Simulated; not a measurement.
## Al_i (6-fold void) (0) in a 72-atom cell of AlN (P6_3mc)

How does the lattice of AlN (P6_3mc) respond to Al_i (6-fold void) at charge 0, and which states lie at the filling edge? The model is a cell of 72 host atoms with 1 Al put in.

Main program and level: unnamed code; plane-wave PAW DFT, PBE; relaxation and single points of a defect supercell.

**1. Starting point**

The cell holds 73 atoms: 37 Al and 36 N. Cell: a = 9.389 Å, b = 9.389 Å, c = 10.035 Å, α = 90.0°, β = 90.0°, γ = 120.0°. It derives from AlN (space group P6_3mc). Nearest the centre at fractional (0.667, 0.667, 0.345): Al73 at 0.00 Å, Al65 at 2.04 Å, N67 at 2.04 Å, Al41 at 2.04 Å, N43 at 2.04 Å, N35 at 2.04 Å, Al33 at 2.04 Å, Al66 at 2.38 Å.

As a file:

```xyz
73
Lattice="9.3893 0.0000 0.0000 -4.6946 8.1313 0.0000 0.0000 0.0000 10.0348" Properties=species:S:1:pos:R:3 pbc="T T T"
Al    1.5649    0.9035    2.5049
Al    0.0000    1.8070    5.0136
N     1.5649    0.9035    4.4192
N     0.0000    1.8070    1.9104
Al    1.5649    0.9035    7.5223
Al    0.0000    1.8070   10.0310
N     1.5649    0.9035    9.4366
N     0.0000    1.8070    6.9279
Al    0.0000    3.6139    2.5049
Al   -1.5649    4.5174    5.0136
N     0.0000    3.6139    4.4192
N    -1.5649    4.5174    1.9104
Al    0.0000    3.6139    7.5223
Al   -1.5649    4.5174   10.0310
N     0.0000    3.6139    9.4366
N    -1.5649    4.5174    6.9279
Al   -1.5649    6.3244    2.5049
Al   -3.1298    7.2279    5.0136
N    -1.5649    6.3244    4.4192
N    -3.1298    7.2279    1.9104
Al   -1.5649    6.3244    7.5223
Al   -3.1298    7.2279   10.0310
N    -1.5649    6.3244    9.4366
N    -3.1298    7.2279    6.9279
Al    4.6946    0.9035    2.5049
Al    3.1298    1.8070    5.0136
N     4.6946    0.9035    4.4192
N     3.1298    1.8070    1.9104
Al    4.6946    0.9035    7.5223
Al    3.1298    1.8070   10.0310
N     4.6946    0.9035    9.4366
N     3.1298    1.8070    6.9279
Al    3.1298    3.6139    2.5049
Al    1.5649    4.5174    5.0136
N     3.1298    3.6139    4.4192
N     1.5649    4.5174    1.9104
Al    3.1298    3.6139    7.5223
Al    1.5649    4.5174   10.0310
N     3.1298    3.6139    9.4366
N     1.5649    4.5174    6.9279
Al    1.5649    6.3244    2.5049
Al    0.0000    7.2279    5.0136
N     1.5649    6.3244    4.4192
N     0.0000    7.2279    1.9104
Al    1.5649    6.3244    7.5223
Al    0.0000    7.2279   10.0310
N     1.5649    6.3244    9.4366
N     0.0000    7.2279    6.9279
Al    7.8244    0.9035    2.5049
Al    6.2595    1.8070    5.0136
N     7.8244    0.9035    4.4192
N     6.2595    1.8070    1.9104
Al    7.8244    0.9035    7.5223
Al    6.2595    1.8070   10.0310
N     7.8244    0.9035    9.4366
N     6.2595    1.8070    6.9279
Al    6.2595    3.6139    2.5049
Al    4.6946    4.5174    5.0136
N     6.2595    3.6139    4.4192
N     4.6946    4.5174    1.9104
Al    6.2595    3.6139    7.5223
Al    4.6946    4.5174   10.0310
N     6.2595    3.6139    9.4366
N     4.6946    4.5174    6.9279
Al    4.6946    6.3244    2.5049
Al    3.1298    7.2279    5.0136
N     4.6946    6.3244    4.4192
N     3.1298    7.2279    1.9104
Al    4.6946    6.3244    7.5223
Al    3.1298    7.2279   10.0310
N     4.6946    6.3244    9.4366
N     3.1298    7.2279    6.9279
Al    3.1298    5.4209    3.4620
```

Screening for the image-charge correction: ε∞ = (4.49, 4.49, 4.72), ε0 = (8.15, 8.15, 9.65), computed on the host (DFPT, PBEsol, on the r2SCAN cell), and a cell off the functional's own equilibrium shifts the ionic part.

The cell's shortest repeat is 9.4 Å.

The total moment is held at 1 μB.

**2. Relaxing the atoms, PBE**

Random displacements of about 0.05 Å break the site symmetry at the start, so that the relaxation can reach a distorted minimum if there is one. Forces are taken at the zone centre alone. The electron count is odd, so at least one spin is unpaired; this run locks the moment at 1 μB.

q0_M1.relax_smeared/input.yaml reads:

```yaml
crystal:
  lattice:
    - [3.12975696, 3.0e-08, 0.0]
    - [-1.5648785, 2.71044902, 0.0]
    - [0.0, 0.0, 5.0174033]
  atoms:
    - { symbol: Al, position: [0.66666667, 0.33333333, 0.49923537] }
    - { symbol: Al, position: [0.33333333, 0.66666667, 0.99923537] }
    - { symbol: "N", position: [0.66666667, 0.33333333, 0.88076463] }
    - { symbol: "N", position: [0.33333333, 0.66666667, 0.38076463] }
  supercell: [3, 3, 2]
  defects:
    - { interstitial: { symbol: Al, position: [0.666667, 0.666667, 0.345] } }
basis:
  ecutwfc: 420
  xc_grid: 2
hamiltonian:
  xc: pbe
  pseudopotentials: { kind: paw, paw: { folder: soft_1 } }
kpoints:
  mp_grid: { grid: [1, 1, 1] }
magnetization:
  spin_polarized: true
  initial_magnetization: 1
  spin_locking: { lock_magnetization: hard }
scf:
  occupations: { method: fermi_dirac, width: 0.01 }
  max_iter: 80
output:
  forces: true
  charged_corrections: { epsilon: [4.49, 4.49, 4.72], static_epsilon: [8.15, 8.15, 9.65] }
relax:
  f_tol: 0.01
  max_steps: 80
  random_displacement: { amplitude: 0.05, seed: 5671 }
checkpoint:
  write: "../q0_M1.relax_smeared.run"
  compress: false
  write_wavefunctions: true
  write_every: 100000
```

Run with:

```
> dft run input.yaml --threads 4 --pin off --max-ram 7536MiB --backend cpu --events-out ev --progress --plain --runs-dir out
```

Numbers of over 12 decimals in the logs are rounded to 6 here.

Log:

```text
[... repeated set-up lines and file paths are left out, and long positions are rounded to six places ...]
Engine: dft, aarch64-unknown-linux-gnu
Pseudopotentials: kind: paw
Pseudopotential: Al, paw, valence charge 3, recommended cutoff 420 eV (normal), soft_1/Al.paw
Pseudopotential: N, paw, valence charge 5, recommended cutoff 420 eV (normal), soft_1/N.paw
Functional definition: PBE
  parameter kappa = 0.804
  parameter beta = 0.066725
  exchange = pbe_x(kappa = kappa, mu = beta*pi^2/3)
  correlation = pbe_c(beta = beta)
Crystal: 73 atoms, lattice volume = 766.132 Å³
Basis set: ecut = 420 eV, 14913 PW (Γ), exchange–correlation on 128×128×144 points (8 copies of the dense FFT grid, shifted against one another)
Bands: 219, of which v1, the nominal top of the filled ones, is band 146 counted from 1 (145 counted from 0)
Symmetry: 1 space group operations
k-points: 1
Non-local potential: Al, projectors of the file, l = 0: 2, l = 1: 2, l = 2: 1
Non-local potential: N, projectors of the file, l = 0: 2, l = 1: 2, l = 2: 1
PAW form: soft (Blöchl's): semilocal exchange-correlation on the pseudo side does not see the compensation charge
PAW one-centre angular grid: Al, 110 points (default); XC on 64 Gauss nodes
PAW one-centre angular grid: N, 110 points (default); XC on 64 Gauss nodes
Initial density: superposition of atomic densities (chi_scale 0.1, normalization cell, long waves kept (reshape's long-wave potential 0.16 eV rms))
Starting moments: Σ|m| = 1 μB on 73 of 73 sites
Initial wavefunctions: pseudopotential atomic-orbital guess
Functional: x = pbe(κ = 0.804, μ = 0.219515), c = pbe(β = 0.066725)
SCF iter   1: F=—  HF=-33845.048808 eV  |F-HF|=—  |Δ(HF+E_count)|=         —  Δρ=6.83e-2 (↑6.79e-2 ↓6.83e-2)  dr2=1.77e2  dr2_m=1.26e-2  M=1.000 μB ∫|m|=1.001 μB  β_m=0.30  ethr=3.10e-3  ⟨swp⟩=6.0  Hψ=1940  notcnv=0  defer=19
preconditioner: auto → Resta (q_TF=auto, 2.322 Å⁻¹)  ε∞=3.7  [insulator: Δε(μ)=0.486 eV  Ē_g=13.963 eV  σ=0.010 eV  W_gap=1.00  n_scr=162 (ndim 8)  ℏωp=22.9 eV  f_vac=0.000  D(μ)=0.00/eV (n_scr^D=0)  ε∞_Penn≈3.7]
spin=Collinear: Resta preconditioning applied to the charge; magnetization (m = ρ↑ − ρ↓) channel mixes plain (no charge-response kernel on spin).
SCF iter   2: F=—  HF=-33804.283890 eV  |F-HF|=—  |Δ(HF+E_count)|=    4.08e1  Δρ=3.28e-2 (↑3.24e-2 ↓3.28e-2)  dr2=4.27e1  dr2_m=1.08e-2  M=1.000 μB ∫|m|=1.012 μB  β_m=0.43  ethr=3.10e-3  ⟨swp⟩=3.0  Hψ=813  notcnv=0  defer=135
SCF iter   3: F=—  HF=-33792.677113 eV  |F-HF|=—  |Δ(HF+E_count)|=    1.16e1  Δρ=1.38e-2 (↑1.36e-2 ↓1.38e-2)  dr2=3.41e0  dr2_m=2.68e-3  M=1.000 μB ∫|m|=1.063 μB  β_m=0.67  ethr=3.10e-3  ⟨swp⟩=3.0  Hψ=705  notcnv=0  defer=139
SCF iter   4: F=—  HF=-33792.294852 eV  |F-HF|=—  |Δ(HF+E_count)|=   3.82e-1  Δρ=2.50e-3 (↑2.50e-3 ↓2.28e-3)  dr2=1.72e-1  dr2_m=1.39e-3  M=1.000 μB ∫|m|=1.111 μB  β_m=0.66  ethr=1.17e-3  ⟨swp⟩=2.5  Hψ=413  notcnv=0  defer=138
SCF iter   5: F=—  HF=-33792.312129 eV  |F-HF|=—  |Δ(HF+E_count)|=   1.73e-2  Δρ=6.80e-4 (↑6.80e-4 ↓6.50e-4)  dr2=1.09e-2  dr2_m=6.18e-5  M=1.000 μB ∫|m|=1.125 μB  β_m=0.75  ethr=5.91e-5  ⟨swp⟩=3.0  Hψ=607  notcnv=0  defer=138
SCF iter   6: F=—  HF=-33792.319384 eV  |F-HF|=—  |Δ(HF+E_count)|=   7.25e-3  Δρ=3.41e-4 (↑3.41e-4 ↓3.22e-4)  dr2=3.27e-3  dr2_m=2.02e-5  M=1.000 μB ∫|m|=1.130 μB  β_m=0.75  ethr=3.76e-6  ⟨swp⟩=2.0  Hψ=702  notcnv=0  defer=138
SCF iter   7: F=—  HF=-33792.320100 eV  |F-HF|=—  |Δ(HF+E_count)|=   7.16e-4  Δρ=7.83e-5 (↑7.83e-5 ↓7.53e-5)  dr2=1.48e-4  dr2_m=4.43e-7  M=1.000 μB ∫|m|=1.133 μB  β_m=0.85  ethr=1.12e-6  ⟨swp⟩=2.5  Hψ=601  notcnv=0  defer=138
SCF iter   8: F=—  HF=-33792.320880 eV  |F-HF|=—  |Δ(HF+E_count)|=   7.80e-4  Δρ=3.42e-5 (↑3.41e-5 ↓3.42e-5)  dr2=3.74e-5  dr2_m=4.39e-8  M=1.000 μB ∫|m|=1.133 μB  β_m=0.79  ethr=5.10e-8  ⟨swp⟩=2.0  Hψ=658  notcnv=0  defer=138
SCF iter   9: F=—  HF=-33792.320878 eV  |F-HF|=—  |Δ(HF+E_count)|=   1.80e-6  Δρ=1.40e-5 (↑1.40e-5 ↓1.35e-5)  dr2=6.28e-6  dr2_m=2.82e-8  M=1.000 μB ∫|m|=1.133 μB  β_m=0.70  ethr=1.29e-8  ⟨swp⟩=2.0  Hψ=587  notcnv=0  defer=138
SCF iter  10: F=-33792.320877 eV  HF=-33792.320877 eV  |F-HF|=1.56e-8  |Δ(HF+E_count)|=   6.79e-7  Δρ=3.32e-6 (↑3.32e-6 ↓3.15e-6)  dr2=2.59e-7  dr2_m=4.27e-9  M=1.000 μB ∫|m|=1.133 μB  ethr=8.59e-10  ⟨swp⟩=3.0  Hψ=1028  notcnv=0
SCF 1 converged in 10 iterations: F = -33792.320877 eV  dr2 = 2.59e-7
  greatest PAW one-centre occupation: 0.813 electrons in one spin orbital (limit 2), on the N atom at site 34 (counted from 0), in its partial waves of l = 0
relax step   1: F+E_penalty+E_count = -33792.32087702 eV  Δ(F+E_penalty+E_count) = +0.000e0 eV  max|allowed force component| = 5.879e0 eV/Å  Δτ_max = 0.0000 Å  (10 SCF iters, dr2 threshold 2.50e-6 eV, accepted)
[... the SCF cycles and remarks between the steps are left out from here to the last step ...]
relax step   2: F+E_penalty+E_count = -33796.09668710 eV  Δ(F+E_penalty+E_count) = -3.776e0 eV  max|allowed force component| = 2.992e0 eV/Å  Δτ_max = 0.1273 Å  (8 SCF iters, dr2 threshold 1.00e-4 eV, accepted)
relax step   3: F+E_penalty+E_count = -33797.87798261 eV  Δ(F+E_penalty+E_count) = -1.781e0 eV  max|allowed force component| = 6.756e-1 eV/Å  Δτ_max = 0.2000 Å  (8 SCF iters, dr2 threshold 1.00e-4 eV, accepted)
relax step   4: F+E_penalty+E_count = -33798.22296201 eV  Δ(F+E_penalty+E_count) = -3.450e-1 eV  max|allowed force component| = 1.209e0 eV/Å  Δτ_max = 0.1678 Å  (7 SCF iters, dr2 threshold 2.85e-5 eV, accepted)
relax step   5: F+E_penalty+E_count = -33798.30768468 eV  Δ(F+E_penalty+E_count) = -8.472e-2 eV  max|allowed force component| = 3.373e-1 eV/Å  Δτ_max = 0.0792 Å  (5 SCF iters, dr2 threshold 9.13e-5 eV, accepted)
relax step   6: F+E_penalty+E_count = -33798.33169832 eV  Δ(F+E_penalty+E_count) = -2.401e-2 eV  max|allowed force component| = 3.383e-1 eV/Å  Δτ_max = 0.0862 Å  (6 SCF iters, dr2 threshold 8.85e-6 eV, accepted)
relax step   7: F+E_penalty+E_count = -33798.38565795 eV  Δ(F+E_penalty+E_count) = -5.396e-2 eV  max|allowed force component| = 3.623e-1 eV/Å  Δτ_max = 0.1830 Å  (6 SCF iters, dr2 threshold 8.91e-6 eV, accepted)
relax step   8: F+E_penalty+E_count = -33798.42989580 eV  Δ(F+E_penalty+E_count) = -4.424e-2 eV  max|allowed force component| = 3.397e-1 eV/Å  Δτ_max = 0.0870 Å  (5 SCF iters, dr2 threshold 1.00e-4 eV, accepted)
relax step   9: F+E_penalty+E_count = -33798.51016366 eV  Δ(F+E_penalty+E_count) = -8.027e-2 eV  max|allowed force component| = 3.672e-1 eV/Å  Δτ_max = 0.2000 Å  (5 SCF iters, dr2 threshold 1.00e-4 eV, accepted)
relax step  10: F+E_penalty+E_count = -33798.52569702 eV  Δ(F+E_penalty+E_count) = -1.553e-2 eV  max|allowed force component| = 2.118e-1 eV/Å  Δτ_max = 0.0489 Å  (5 SCF iters, dr2 threshold 1.00e-4 eV, accepted)
relax step  11: F+E_penalty+E_count = -33798.53581615 eV  Δ(F+E_penalty+E_count) = -1.012e-2 eV  max|allowed force component| = 1.176e-1 eV/Å  Δτ_max = 0.0529 Å  (7 SCF iters, dr2 threshold 1.49e-5 eV, accepted)
relax step  12: F+E_penalty+E_count = -33798.53825800 eV  Δ(F+E_penalty+E_count) = -2.442e-3 eV  max|allowed force component| = 1.589e-1 eV/Å  Δτ_max = 0.0129 Å  (5 SCF iters, dr2 threshold 4.27e-6 eV, accepted)
relax step  13: F+E_penalty+E_count = -33798.53917653 eV  Δ(F+E_penalty+E_count) = -9.185e-4 eV  max|allowed force component| = 1.278e-2 eV/Å  Δτ_max = 0.0064 Å  (4 SCF iters, dr2 threshold 7.79e-6 eV, accepted)
relax step  14: F+E_penalty+E_count = -33798.53917691 eV  Δ(F+E_penalty+E_count) = -3.851e-7 eV  max|allowed force component| = 1.254e-2 eV/Å  Δτ_max = 0.0000 Å  (4 SCF iters, accepted)
SCF iter   1: F=—  HF=-33798.538519 eV  |F-HF|=—  |Δ(HF+E_count)|=         —  Δρ=4.69e-5 (↑4.69e-5 ↓4.65e-5)  dr2=9.16e-5  dr2_m=4.92e-8  M=1.000 μB ∫|m|=1.081 μB  β_m=0.30  ethr=1.90e-7  ⟨swp⟩=4.0  Hψ=1012  notcnv=0  defer=136
SCF iter   2: F=—  HF=-33798.539244 eV  |F-HF|=—  |Δ(HF+E_count)|=   7.25e-4  Δρ=2.95e-5 (↑2.94e-5 ↓2.95e-5)  dr2=3.56e-5  dr2_m=2.65e-8  M=1.000 μB ∫|m|=1.081 μB  β_m=0.53  ethr=3.15e-8  ⟨swp⟩=1.0  Hψ=504  notcnv=0  defer=136
SCF iter   3: F=—  HF=-33798.539235 eV  |F-HF|=—  |Δ(HF+E_count)|=   9.71e-6  Δρ=7.36e-6 (↑7.36e-6 ↓7.29e-6)  dr2=1.52e-6  dr2_m=3.55e-9  M=1.000 μB ∫|m|=1.081 μB  β_m=0.57  ethr=1.22e-8  ⟨swp⟩=2.0  Hψ=521  notcnv=0  defer=136
SCF iter   4: F=—  HF=-33798.539234 eV  |F-HF|=—  |Δ(HF+E_count)|=   2.34e-7  Δρ=2.61e-6 (↑2.61e-6 ↓2.56e-6)  dr2=2.49e-7  dr2_m=4.91e-10  M=1.000 μB ∫|m|=1.081 μB  β_m=0.76  ethr=5.21e-10  ⟨swp⟩=3.0  Hψ=592  notcnv=0  defer=136
SCF iter   5: F=-33798.539234 eV  HF=-33798.539234 eV  |F-HF|=1.18e-8  |Δ(HF+E_count)|=   1.44e-8  Δρ=7.81e-7 (↑7.57e-7 ↓7.81e-7)  dr2=1.80e-8  dr2_m=2.53e-11  M=1.000 μB ∫|m|=1.081 μB  ethr=3.44e-11  ⟨swp⟩=3.0  Hψ=1006  notcnv=0
SCF 15 converged in 5 iterations: F = -33798.539234 eV  dr2 = 1.80e-8
relax step  15: F+E_penalty+E_count = -33798.53923441 eV  Δ(F+E_penalty+E_count) = -5.750e-5 eV  max|allowed force component| = 5.792e-3 eV/Å  Δτ_max = 0.0010 Å  (5 SCF iters, accepted)
NSCF: frozen V_eff on 1 k-points
the band table was solved once a step of the walk had ended and its energy, with any forces and stress, was formed, with the checks that follow a solve (2216 applications of the Hamiltonian). They found nothing against the state; [...]
SCF converged after 5 iterations
Magnetization: 1.0000 μB (146.0000 up, 145.0000 down)
Absolute magnetization: 1.0822 μB (∫|ρ↑−ρ↓|, with the PAW one-centre terms)
Spin contamination: 0.0006 ħ² per cell (⟨S²⟩ above its minimum at these occupations)
Per-site moments (μB) at R_I (Å): [(0.0010328, 0.779807), (0.00186002, 0.782067), (0.00942607, 0.782722), [... 70 left out ...]
Free energy (F): -33798.539234 eV
Harris-Foulkes:  -33798.539234 eV  (|F-HF|=1.18e-8)
Internal energy: -33798.539234 eV  (E = F + TS)
E sigma→0 (E₀):  -33798.539234 eV
Fermi energy:    11.259223 (↑ 11.466162, ↓ 10.488535) eV
--- Per-component energies (eV) ---
  E_band       = 578.620193
  E_kinetic    = 5679.365599
  E_local      = -7684.469450  (includes V_loc(G=0)·N_el)
  E_nonlocal   = 1615.037604
  E_hartree    = 2863.011480
  E_xc         = -3607.813450
  E_vxc        = -3886.542109  (∫ρ·V_xc dr)
  E_paw        = -21992.237206  (= ΣΔE_a)
  E_vpaw       = -870.827030  (= ΣTr[D̂ρ^β])
  E_aug_tail   = 0.031625  (compensation charges beyond the density's cutoff)
  E_ewald      = -10671.465436
  E_smearing   = -0.000000  (= −TS)
  E_closure    = -0.000000  (closes the sum)
  Σ components = -33798.539234   (vs F -33798.539234, Δ=0.00e0)
--- Forces (eV/Å), atoms counted from 1 ---
  atom   1  Al    -0.00018709    -0.00217459     0.00067544
  atom   2  Al    -0.00114540    -0.00128536     0.00222045
  [... 30 atoms left out ...]
  atom  33  Al    -0.00028977     0.00102631     0.00579214
  [... 1 atom left out ...]
  atom  35  N      0.00056083    -0.00066197     0.00326308
  [... 5 atoms left out ...]
  atom  41  Al    -0.00114178    -0.00064707     0.00149945
  [... 1 atom left out ...]
  atom  43  N     -0.00067015     0.00032084     0.00059763
  [... 16 atoms left out ...]
  atom  60  N      0.00074015     0.00063354     0.00195818
  [... 4 atoms left out ...]
  atom  65  Al     0.00216265    -0.00001646     0.00175917
  atom  66  Al     0.00008523    -0.00108459     0.00232152
  atom  67  N      0.00009420    -0.00028212    -0.00023860
  atom  68  N     -0.00015615     0.00044152     0.00241841
  [... 4 atoms left out ...]
  atom  73  Al    -0.00001052     0.00083581    -0.00330520
  max |Σ_I F_I| component: 2.24e-5 eV/Å
--- Band table (eV) ---
  k-point 0 ↑: bands = ["-8.1054", "-7.3530", "-7.1443", "-6.9481", [... 211 left out ...] "17.4253", "17.6144", "17.7412", "17.7552"]
  k-point 0 ↓: bands = ["-8.0837", "-7.3345", "-7.1261", "-6.9286", [... 211 left out ...] "17.4669", "17.6568", "17.7802", "17.8080"]
--- Relaxed structure (15 steps of the walk, 15 accepted, 0 SCFs on fresh bases) ---
  F+E_penalty+E_count = -33798.53923441 eV   max|allowed force component| = 5.792e-3 eV/Å
  atoms:
    - { symbol: Al, position: [0.227464, 0.118055, 0.248604] }
    - { symbol: Al, position: [0.110407, 0.221557, 0.498369] }
    [... 30 atoms left out ...]
    - { symbol: Al, position: [0.564524, 0.463352, 0.189173] }
    [... 1 atom left out ...]
    - { symbol: N, position: [0.562070, 0.458489, 0.514473] }
    [... 5 atoms left out ...]
    - { symbol: Al, position: [0.550170, 0.775654, 0.232079] }
    [... 1 atom left out ...]
    - { symbol: N, position: [0.556319, 0.765656, 0.442307] }
    [... 16 atoms left out ...]
    - { symbol: N, position: [0.797209, 0.559609, 0.164142] }
    [... 4 atoms left out ...]
    - { symbol: Al, position: [0.891135, 0.775640, 0.232079] }
    - { symbol: Al, position: [0.783167, 0.900670, 0.508484] }
    - { symbol: N, position: [0.875008, 0.765661, 0.442325] }
    - { symbol: N, position: [0.778183, 0.890700, 0.187818] }
    [... 4 atoms left out ...]
    - { symbol: Al, position: [0.645511, 0.625358, 0.385991] }
```

Elapsed: 1.7 min, on 4 threads of Arm Neoverse V1, shared host; peak memory 1.2 GiB.

The steps of the relaxation:

| step | energy less that of the first step (eV) | largest force component (eV/Å) |
| --- | --- | --- |
| 1 | 0.0000 | 5.8792 |
| 2 | -3.7758 | 2.9918 |
| 3 | -5.5571 | 0.6756 |
| 4 | -5.9021 | 1.2089 |
| 5 | -5.9868 | 0.3373 |
| 6 | -6.0108 | 0.3383 |
| 7 | -6.0648 | 0.3623 |
| 8 | -6.1090 | 0.3397 |
| 9 | -6.1893 | 0.3672 |
| 10 | -6.2048 | 0.2118 |
| 11 | -6.2149 | 0.1176 |
| 12 | -6.2174 | 0.1589 |
| 13 | -6.2183 | 0.0128 |
| 14 | -6.2183 | 0.0125 |
| 15 | -6.2184 | 0.0058 |

The atoms that moved most (Å, from the sites as typed, ahead of the random displacement, the mean shift of all atoms taken out):

| atom | dx | dy | dz | length |
| --- | --- | --- | --- | --- |
| N35 | 0.000 | 0.108 | 0.737 | 0.745 |
| Al33 | 0.000 | 0.147 | -0.613 | 0.631 |
| Al73 | 0.000 | -0.342 | 0.405 | 0.530 |
| Al34 | -0.215 | -0.063 | 0.323 | 0.393 |
| Al58 | 0.215 | -0.063 | 0.323 | 0.393 |
| N60 | 0.168 | 0.027 | -0.270 | 0.319 |
| N36 | -0.168 | 0.027 | -0.270 | 0.319 |
| N64 | 0.102 | 0.027 | 0.249 | 0.270 |

The largest force component ends at 0.0058 eV/Å, within the tolerance of 0.01 eV/Å. The energy fell by 6.22 eV, counted from the randomly displaced start.

Neighbours of Al73 at the end:

| atom | distance (Å) |
| --- | --- |
| N35 | 1.872 |
| N43 | 1.964 |
| N67 | 1.965 |
| Al33 | 2.374 |
| Al58 | 2.392 |
| Al34 | 2.392 |
| Al65 | 2.538 |
| Al41 | 2.538 |
| Al66 | 2.554 |

[end of part 1 of 2]

[Logs are printed without paths, hosts, clocks, repeated set-up lines and the standing remarks that a program may print on its own settings, such as how far it seeks lower states.]

[Hosts, paths, dates, database ids (printed as entryN), source tags and the programs' standing remarks are cut or masked in the printed files.]

[A defect's name tells the site on which it was built; relaxed atoms can leave that site.]

[For some hosts the program warned that the k-mesh of the response run may be too coarse for force constants and the static dielectric constant; such warnings are not shown here.]
